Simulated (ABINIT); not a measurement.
## Li2O (Fm-3m): G0W0 in ABINIT against the bands in the self-energy

How does the gap of Li2O (Fm-3m) converge in the bands in the self-energy?

Main program and level: ABINIT 10.8.3; LDA and many-body steps on it, plane waves.

## (1) The structure

Symmetry: Fm-3m, No. 225, cubic system. Conventional cell: a = 4.610 Å, b = 4.610 Å, c = 4.610 Å, α = 90.00°, β = 90.00°, γ = 90.00°. Nearest to Li lie 4 O at 2.00 Å. Nearest to O lie 8 Li at 2.00 Å. Farther neighbours and most contacts between anions are not listed.

The cell and positions come from the Crystallography Open Database and are kept as given unless a step says otherwise.

## (2) Screening, 4×4×4 mesh, 79 bands, screening to 217.7 eV

This step: ABINIT 10.8.3; RPA screening on LDA, plane waves, norm-conserving pseudopotentials.

The RPA dielectric matrix is built and inverted for each q.

run.abi

```
acell 3*1.0 Angstrom
rprim 
  0.000000000000 2.305000000000 2.305000000000
  2.305000000000 0.000000000000 2.305000000000
  2.305000000000 2.305000000000 0.000000000000
ntypat 2
znucl 3 8
natom 3
typat 1 1 2
xred 
  0.250000000000 0.250000000000 0.250000000000
  0.750000000000 0.750000000000 0.750000000000
  0.000000000000 0.000000000000 0.000000000000
pp_dirpath "pseudos"
pseudos "Li.upf, O.upf"
ecut 36
ngkpt 4 4 4
nshiftk 1
shiftk 0 0 0
kptopt 1
chksymbreak 0
istwfk *1
occopt 1
irdwfk 1
optdriver 3
nband 79
ecuteps 8
inclvkb 2
awtr 1
symchi 1
indata_prefix "in"
outdata_prefix "out"
tmpdata_prefix "tmp"
```

Run with:

```console
$ OMP_NUM_THREADS=1 mpirun -n 4 abinit run.abi > log
```

What it wrote:

```text
.Version 10.8.3 of ABINIT. v10.8.2 released Aug 2026.

 Symmetries : space group Fm -3 m (#225); Bravais cF (face-center cubic)
[... echo of the input left out ...]
== DATASET  1 ==================================================================
-   mpi_nproc: 4, omp_nthreads: 1 (-1 if OMP is not activated)

--- !DatasetInfo
iteration_state: {dtset: 1, }
dimensions: {natom: 3, nkpt: 8, mband: 79, nsppol: 1, nspinor: 1, nspden: 1, mpw: 1724, }
cutoff_energies: {ecut:  36.0, pawecutdg:  -1.0, }
electrons: {nelect:   1.20000000E+01, charge:   0.00000000E+00, occopt:   1.00000000E+00, tsmear:   1.00000000E-02, }

 SCREENING: Calculation of the susceptibility and dielectric matrices

 Based on a program developped by R.W. Godby, V. Olevano, G. Onida, and L. Reining.
 Incorporated in ABINIT by V. Olevano, G.-M. Rignanese, and M. Torrent.
.Using double precision arithmetic ; gwpc =  8

[... cell and pseudopotentials left out ...]
--------------------------------------------------------------------------------

 ==== K-mesh for the wavefunctions ====
 Number of points in the irreducible wedge :     8
[... list of points left out ...]
 Together with 48 symmetry operations and time-reversal symmetry
 yields    64 points in the full Brillouin Zone.

 ==== Q-mesh for the screening function ====
 Number of points in the irreducible wedge :     8
[... list of points left out ...]
 Together with 48 symmetry operations and time-reversal symmetry
 yields    64 points in the full Brillouin Zone.

 setmesh: FFT mesh size selected  =    24x   24x   24
          total number of points  =        13824

 vcoul_init : cutoff-mode = AUXILIARY_FUNCTION
 q-points for optical limit:   1
     1)      0.000010    0.000020    0.000030

- screening: taking advantage of time-reversal symmetry
- Maximum band index for partially occupied states nbvw = 6
- Remaining bands to be divided among processors   nbcw = 73
- Number of bands treated by each node ~18

 Number of electrons calculated from density =   12.0000; Expected =   12.0000
 average of density, n =  0.072601
 r_s =    1.4870
 omega_plasma =   25.9912 [eV]

 calculating chi0 at frequencies [eV] :
  1    0.000000E+00    0.000000E+00
  2    0.000000E+00    2.599121E+01

--------------------------------------------------------------------------------
  q-point number  1        q = ( 0.000000, 0.000000, 0.000000) [r.l.u.]
--------------------------------------------------------------------------------
[... chi0 elements left out ...]
 For q-point:  0.000010 0.000020 0.000030
  dielectric constant =   2.8167
  dielectric constant without local fields =   3.0841

  Average fulfillment of the sum rule on Im[epsilon] for q-point    1 :     73.62  [%]
[... wings left out ...]
  q-point number  2        q = ( 0.250000, 0.000000, 0.000000) [r.l.u.]
--------------------------------------------------------------------------------
[... chi0 elements left out ...]
  Average fulfillment of the sum rule on Im[epsilon] for q-point    2 :     85.50  [%]

 [... 6 further q-points ...]
```

Run time: 6.6 s. Hardware: 4 MPI ranks of Intel Xeon 6975P-C (Granite Rapids), shared host; peak memory 0.51 GiB; 25 s of CPU time.

This step gave:

```
ε∞ with local fields, on this mesh, along the program's q direction : 2.817
the same without local fields                                       : 3.084
plasma frequency                                                    : 25.99 eV
plane waves in the screening matrix                                 : 169
```

Local fields lower ε∞ by 9 %. On a Γ-centred mesh this coarse the value itself is usually too large, while a short band sum pulls it down.

## (3) 14 bands

This step: G0W0 on LDA, plane waves, norm-conserving pseudopotentials.

run.abi: that of step 2 with these lines changed.

```diff
@@ -24,8 +24,17 @@
 irdwfk 1
-optdriver 3
-nband 79
+optdriver 4
+nband 14
+gwcalctyp 0
+ecutsigx 36
+symsigma 1
+nkptgw 2
+kptgw 
+  0.0000000000 0.0000000000 0.0000000000
+  0.5000000000 0.5000000000 0.0000000000
+bdgw 
+  4 10
+  5 9
 ecuteps 8
-inclvkb 2
-awtr 1
-symchi 1
+irdscr 1
+ppmodel 1
 indata_prefix "in"
```

What it wrote:

```text
.Version 10.8.3 of ABINIT. v10.8.2 released Aug 2026.

 Symmetries : space group Fm -3 m (#225); Bravais cF (face-center cubic)
[... echo of the input left out ...]
== DATASET  1 ==================================================================
-   mpi_nproc: 4, omp_nthreads: 1 (-1 if OMP is not activated)

--- !DatasetInfo
iteration_state: {dtset: 1, }
dimensions: {natom: 3, nkpt: 8, mband: 14, nsppol: 1, nspinor: 1, nspden: 1, mpw: 1724, }
cutoff_energies: {ecut:  36.0, pawecutdg:  -1.0, }
electrons: {nelect:   1.20000000E+01, charge:   0.00000000E+00, occopt:   1.00000000E+00, tsmear:   1.00000000E-02, }

 SIGMA: Calculation of the GW corrections

 Based on a program developped by R.W. Godby, V. Olevano, G. Onida, and L. Reining.
 Incorporated in ABINIT by V. Olevano, G.-M. Rignanese, and M. Torrent.
.Using double precision arithmetic ; gwpc =  8

[... cell and pseudopotentials left out ...]
--------------------------------------------------------------------------------

 ==== K-mesh for the wavefunctions ====
 Number of points in the irreducible wedge :     8
[... list of points left out ...]
 Together with 48 symmetry operations and time-reversal symmetry
 yields    64 points in the full Brillouin Zone.

 ==== Q-mesh for screening function ====
 Number of points in the irreducible wedge :     8
[... list of points left out ...]
 Together with 48 symmetry operations and time-reversal symmetry
 yields    64 points in the full Brillouin Zone.

 vcoul_init : cutoff-mode = AUXILIARY_FUNCTION
 q-points for optical limit:   1
     1)      0.000010    0.000020    0.000030
 setmesh: FFT mesh size selected  =    36x   36x   36
          total number of points  =        46656

 Number of electrons calculated from density =   12.0000; Expected =   12.0000
 average of density, n =  0.072601
 r_s =    1.4870
 omega_plasma =   25.9912 [eV]

 === KS Band Gaps ===
  >>>> For spin  1
   Minimum direct gap =   5.3066 [eV], located at k-point      :   0.0000  0.0000  0.0000
   Fundamental gap    =   4.8404 [eV], Top of valence bands at :   0.0000  0.0000  0.0000
                                       Bottom of conduction at :   0.5000  0.5000  0.0000
 SIGMA fundamental parameters:
 PLASMON POLE MODEL  1
 number of plane-waves for SigmaX                 1687
 number of plane-waves for SigmaC and W            169
 number of plane-waves for wavefunctions          1687
 number of bands                                    14
 number of independent spin polarizations            1
 number of spinorial components                      1
 number of k-points in IBZ                           8
 number of q-points in IBZ                           8
 number of symmetry operations                      48
 number of k-points in BZ                           64
 number of q-points in BZ                           64
 number of frequencies for dSigma/dE                 9
 frequency step for dSigma/dE [eV]                0.25
 number of omega for Sigma on real axis              0
 max omega for Sigma on real axis  [eV]           0.00
 zcut for avoiding poles [eV]                     0.10

 EPSILON^-1 parameters (SCR file):
 dimension of the eps^-1 matrix on file            169
 dimension of the eps^-1 matrix used               169
 number of plane-waves for wavefunctions          1687
 number of bands                                    79
 number of q-points in IBZ                           8
 number of frequencies                               2
 number of real frequencies                          1
 number of imag frequencies                          1

 matrix elements of self-energy operator (all in [eV])

 Perturbative Calculation

--- !SelfEnergy_ee
iteration_state: {dtset: 1, }
kpoint     : [   0.000,    0.000,    0.000, ]
spin       : 1
KS_gap     :    5.307
QP_gap     :    7.447
Delta_QP_KS:    2.140
data: !SigmaeeData |
     Band     E0 <VxcDFT>   SigX SigC(E0)      Z dSigC/dE  Sig(E)    E-E0       E
        4   0.575 -19.074 -24.686   5.055   0.793  -0.261 -19.515  -0.442   0.134
        5   0.575 -19.074 -24.686   5.055   0.793  -0.261 -19.515  -0.442   0.134
        6   0.575 -19.074 -24.686   5.055   0.793  -0.261 -19.515  -0.442   0.134
        7   5.882 -10.964  -6.079  -2.890   0.851  -0.175  -9.266   1.698   7.580
        8  12.234  -9.780  -3.533  -3.114   0.868  -0.152  -7.060   2.720  14.955
        9  12.234  -9.780  -3.533  -3.114   0.868  -0.152  -7.060   2.720  14.955
[...]
--- !SelfEnergy_ee
iteration_state: {dtset: 1, }
kpoint     : [   0.500,    0.500,    0.000, ]
spin       : 1
KS_gap     :    6.272
QP_gap     :    8.689
Delta_QP_KS:    2.417
data: !SigmaeeData |
     Band     E0 <VxcDFT>   SigX SigC(E0)      Z dSigC/dE  Sig(E)    E-E0       E
[...]
7   5.416  -8.711  -3.876  -2.874   0.865  -0.157  -7.015   1.696   7.112
        8  13.891 -12.976  -5.959  -3.444   0.834  -0.200  -9.997   2.978  16.870
        9  13.891 -12.976  -5.959  -3.444   0.834  -0.200  -9.997   2.978  16.870

== END DATASET(S) ==============================================================
================================================================================

 -outvars: echo values of variables after computation  --------
           etotal      0.0000000000E+00
            nband          14
             nkpt           8
          spgroup         225
 [... the other variables as echoed above ...]

 Calculation completed.
```

Wall time 2.4 s (4 MPI ranks); peak memory 0.13 GiB; 8.4 s of CPU time.

Numbers from this step:

```yaml
g0w0_gap_on_the_points_computed: 6.978 eV
starting_gap_on_the_mesh: 4.840 eV
k_of_the_valence_top: 0, 0, 0
k_of_the_conduction_bottom: 0.5, 0.5, 0
z_at_the_valence_top: 0.793
z_at_the_conduction_bottom: 0.865
least_direct_g0w0_gap_on_the_computed_points: 7.446 eV
```

## (4) 24 bands

The self-energy is evaluated for the states that the input lists, and the levels follow from it, in one-shot runs by the linearised quasiparticle equation.

run.abi: that of step 3 with these lines changed.

```diff
@@ -25,3 +25,3 @@
 optdriver 4
-nband 14
+nband 24
 gwcalctyp 0
```

What it wrote:

```text
.Version 10.8.3 of ABINIT. v10.8.2 released Aug 2026.

 Symmetries : space group Fm -3 m (#225); Bravais cF (face-center cubic)
[... echo of the input left out ...]
== DATASET  1 ==================================================================
-   mpi_nproc: 4, omp_nthreads: 1 (-1 if OMP is not activated)

--- !DatasetInfo
iteration_state: {dtset: 1, }
dimensions: {natom: 3, nkpt: 8, mband: 24, nsppol: 1, nspinor: 1, nspden: 1, mpw: 1724, }
cutoff_energies: {ecut:  36.0, pawecutdg:  -1.0, }
electrons: {nelect:   1.20000000E+01, charge:   0.00000000E+00, occopt:   1.00000000E+00, tsmear:   1.00000000E-02, }

 SIGMA: Calculation of the GW corrections

 Based on a program developped by R.W. Godby, V. Olevano, G. Onida, and L. Reining.
 Incorporated in ABINIT by V. Olevano, G.-M. Rignanese, and M. Torrent.
.Using double precision arithmetic ; gwpc =  8

[... cell and pseudopotentials left out ...]
--------------------------------------------------------------------------------

 ==== K-mesh for the wavefunctions ====
 Number of points in the irreducible wedge :     8
[... list of points left out ...]
 Together with 48 symmetry operations and time-reversal symmetry
 yields    64 points in the full Brillouin Zone.

 ==== Q-mesh for screening function ====
 Number of points in the irreducible wedge :     8
[... list of points left out ...]
 Together with 48 symmetry operations and time-reversal symmetry
 yields    64 points in the full Brillouin Zone.

 vcoul_init : cutoff-mode = AUXILIARY_FUNCTION
 q-points for optical limit:   1
     1)      0.000010    0.000020    0.000030
 setmesh: FFT mesh size selected  =    36x   36x   36
          total number of points  =        46656

 Number of electrons calculated from density =   12.0000; Expected =   12.0000
[...]
number of omega for Sigma on real axis              0
 max omega for Sigma on real axis  [eV]           0.00
 zcut for avoiding poles [eV]                     0.10

 EPSILON^-1 parameters (SCR file):
 dimension of the eps^-1 matrix on file            169
 dimension of the eps^-1 matrix used               169
 number of plane-waves for wavefunctions          1687
 number of bands                                    79
 number of q-points in IBZ                           8
 number of frequencies                               2
 number of real frequencies                          1
 number of imag frequencies                          1

 matrix elements of self-energy operator (all in [eV])

 Perturbative Calculation

--- !SelfEnergy_ee
iteration_state: {dtset: 1, }
kpoint     : [   0.000,    0.000,    0.000, ]
spin       : 1
KS_gap     :    5.307
QP_gap     :    7.591
Delta_QP_KS:    2.285
data: !SigmaeeData |
     Band     E0 <VxcDFT>   SigX SigC(E0)      Z dSigC/dE  Sig(E)    E-E0       E
        4   0.575 -19.074 -24.686   4.560   0.788  -0.269 -19.903  -0.830  -0.254
        5   0.575 -19.074 -24.686   4.560   0.788  -0.269 -19.903  -0.830  -0.254
        6   0.575 -19.074 -24.686   4.560   0.788  -0.269 -19.903  -0.830  -0.254
[...]
--- !SelfEnergy_ee
iteration_state: {dtset: 1, }
kpoint     : [   0.500,    0.500,    0.000, ]
spin       : 1
KS_gap     :    6.272
QP_gap     :    8.749
Delta_QP_KS:    2.476
data: !SigmaeeData |
     Band     E0 <VxcDFT>   SigX SigC(E0)      Z dSigC/dE  Sig(E)    E-E0       E
[...]
8  13.891 -12.976  -5.959  -3.983   0.826  -0.211 -10.471   2.504  16.396
        9  13.891 -12.976  -5.959  -3.983   0.826  -0.211 -10.471   2.504  16.396

== END DATASET(S) ==============================================================
================================================================================

 -outvars: echo values of variables after computation  --------
           etotal      0.0000000000E+00
            nband          24
             nkpt           8
          spgroup         225
 [... the other variables as echoed above ...]

 Calculation completed.
```

Run time: 2.7 s. Hardware: 4 MPI ranks; peak memory 0.14 GiB; 9.6 s of CPU time.

This step gave:

| Property | Result |
| --- | --- |
| G0W0 gap on the points computed | 7.089 eV |
| starting gap on the mesh | 4.840 eV |
| k of the valence top | 0, 0, 0 |
| k of the conduction bottom | 0.5, 0.5, 0 |
| Z at the valence top | 0.788 |
| Z at the conduction bottom | 0.86 |
| least direct G0W0 gap on the computed points | 7.591 eV |

The gap on the mesh goes from 4.84 eV to 7.09 eV, a correction of +2.25 eV.

## (5) 48 bands

run.abi: that of step 4 with these lines changed.

```diff
@@ -25,3 +25,3 @@
 optdriver 4
-nband 24
+nband 48
 gwcalctyp 0
```

What it wrote:

```text
.Version 10.8.3 of ABINIT. v10.8.2 released Aug 2026.

 Symmetries : space group Fm -3 m (#225); Bravais cF (face-center cubic)
[... echo of the input left out ...]
== DATASET  1 ==================================================================
-   mpi_nproc: 4, omp_nthreads: 1 (-1 if OMP is not activated)

--- !DatasetInfo
iteration_state: {dtset: 1, }
dimensions: {natom: 3, nkpt: 8, mband: 48, nsppol: 1, nspinor: 1, nspden: 1, mpw: 1724, }
cutoff_energies: {ecut:  36.0, pawecutdg:  -1.0, }
[...]
Band     E0 <VxcDFT>   SigX SigC(E0)      Z dSigC/dE  Sig(E)    E-E0       E
[...]
8  13.891 -12.976  -5.959  -4.365   0.822  -0.216 -10.795   2.181  16.072
        9  13.891 -12.976  -5.959  -4.365   0.822  -0.216 -10.795   2.181  16.072

== END DATASET(S) ==============================================================
================================================================================

 -outvars: echo values of variables after computation  --------
           etotal      0.0000000000E+00
            nband          48
             nkpt           8
          spgroup         225
 [... the other variables as echoed above ...]

 Calculation completed.
```

It took 3.4 s on 4 MPI ranks; peak memory 0.49 GiB.

This step gave:

| Property | Result |
| --- | --- |
| G0W0 gap on the points computed | 7.295 eV |
| starting gap on the mesh | 4.840 eV |
| k of the valence top | 0, 0, 0 |
| k of the conduction bottom | 0.5, 0.5, 0 |
| least direct G0W0 gap on the computed points | 7.787 eV |

Against the run before, the gap moves by +0.206 eV.

## (6) 79 bands

run.abi: that of step 5 with these lines changed.

```diff
@@ -25,3 +25,3 @@
 optdriver 4
-nband 48
+nband 79
 gwcalctyp 0
```

What it wrote:

```text
.Version 10.8.3 of ABINIT. v10.8.2 released Aug 2026.

 Symmetries : space group Fm -3 m (#225); Bravais cF (face-center cubic)
[... echo of the input left out ...]
== DATASET  1 ==================================================================
-   mpi_nproc: 4, omp_nthreads: 1 (-1 if OMP is not activated)

--- !DatasetInfo
iteration_state: {dtset: 1, }
dimensions: {natom: 3, nkpt: 8, mband: 79, nsppol: 1, nspinor: 1, nspden: 1, mpw: 1724, }
cutoff_energies: {ecut:  36.0, pawecutdg:  -1.0, }
[...]
Band     E0 <VxcDFT>   SigX SigC(E0)      Z dSigC/dE  Sig(E)    E-E0       E
[...]
8  13.891 -12.976  -5.959  -4.520   0.821  -0.218 -10.925   2.051  15.942
        9  13.891 -12.976  -5.959  -4.520   0.821  -0.218 -10.925   2.051  15.942

== END DATASET(S) ==============================================================
================================================================================

 -outvars: echo values of variables after computation  --------
           etotal      0.0000000000E+00
            nband          79
             nkpt           8
          spgroup         225
 [... the other variables as echoed above ...]

 Calculation completed.
```

Elapsed: 4.7 s, on 4 MPI ranks; peak memory 0.52 GiB; 18 s of CPU time.

Numbers from this step:

| Property | Result |
| --- | --- |
| G0W0 gap on the points computed | 7.408 eV |
| starting gap on the mesh | 4.840 eV |
| k of the valence top | 0, 0, 0 |
| k of the conduction bottom | 0.5, 0.5, 0 |
| least direct G0W0 gap on the computed points | 7.887 eV |

Against the run before, the gap moves by +0.113 eV.

## (7) Side by side

Times are wall times on 4 MPI ranks of Intel Xeon 6975P-C (Granite Rapids), shared host, good to a factor of about two. A run's time includes the screening step that it read.

```
     run   mesh  bands  screening cutoff (eV)  DFT gap (eV)  gap on the mesh (eV)  direct (eV)  ε∞ used   time
14 bands  4×4×4     14                  217.7         4.840                 6.978        7.446     2.82    9 s
24 bands  4×4×4     24                  217.7         4.840                 7.089        7.591     2.82  9.3 s
48 bands  4×4×4     48                  217.7         4.840                 7.295        7.787     2.82   10 s
79 bands  4×4×4     79                  217.7         4.840                 7.408        7.887     2.82   11 s
```

## (8) Summary of results

| Property | Result |
| --- | --- |
| 14 bands | 6.978 eV |
| 24 bands | 7.089 eV |
| 48 bands | 7.295 eV |
| 79 bands | 7.408 eV |
| known limits | not at the basis limit; coarse k mesh |

**Reading.** The setting moved: bands in the self-energy. From 14 bands to 79 bands the gap moves by +0.43 eV. The last step still moves it by +0.113 eV. Bands and screening cutoff are coupled, so a series along one setting does not show full convergence. Bands and cutoff are finite, so the gap is not at the basis limit. The miss can reach some tenths of an eV and take either sign; the mesh is an error of its own. In the G0W0 runs levels were corrected at 2 k points alone, so a gap called «on the mesh» is the least over those, and an edge elsewhere would be missed. The 4×4×4 mesh is coarse for this cell, which bears on the long-range parts of exchange and screening.

[Paths, hosts, dates, memory and timing lines, banners, echoed tables and standing remarks are left out of the program output.]

[Logs are printed without paths, hosts, clocks, repeated set-up lines and the standing remarks that a program may print on its own settings, such as how far it seeks lower states.]

[Runs of the session that timed out or met a known fault of the program may be left out.]

[Hosts, paths, dates, database ids (printed as entryN), source tags and the programs' standing remarks are cut or masked in the printed files.]

[G0W0 gaps are taken among the corrected bands and points alone; a level outside them can change the order at an edge.]

[Where the unnamed code stands beside ABINIT at settings called matched, ABINIT's density can come from a denser mesh and the files from another edition; pairs whose starting gaps differed by over 0.03 eV were left out, so agreement reads better than it is.]
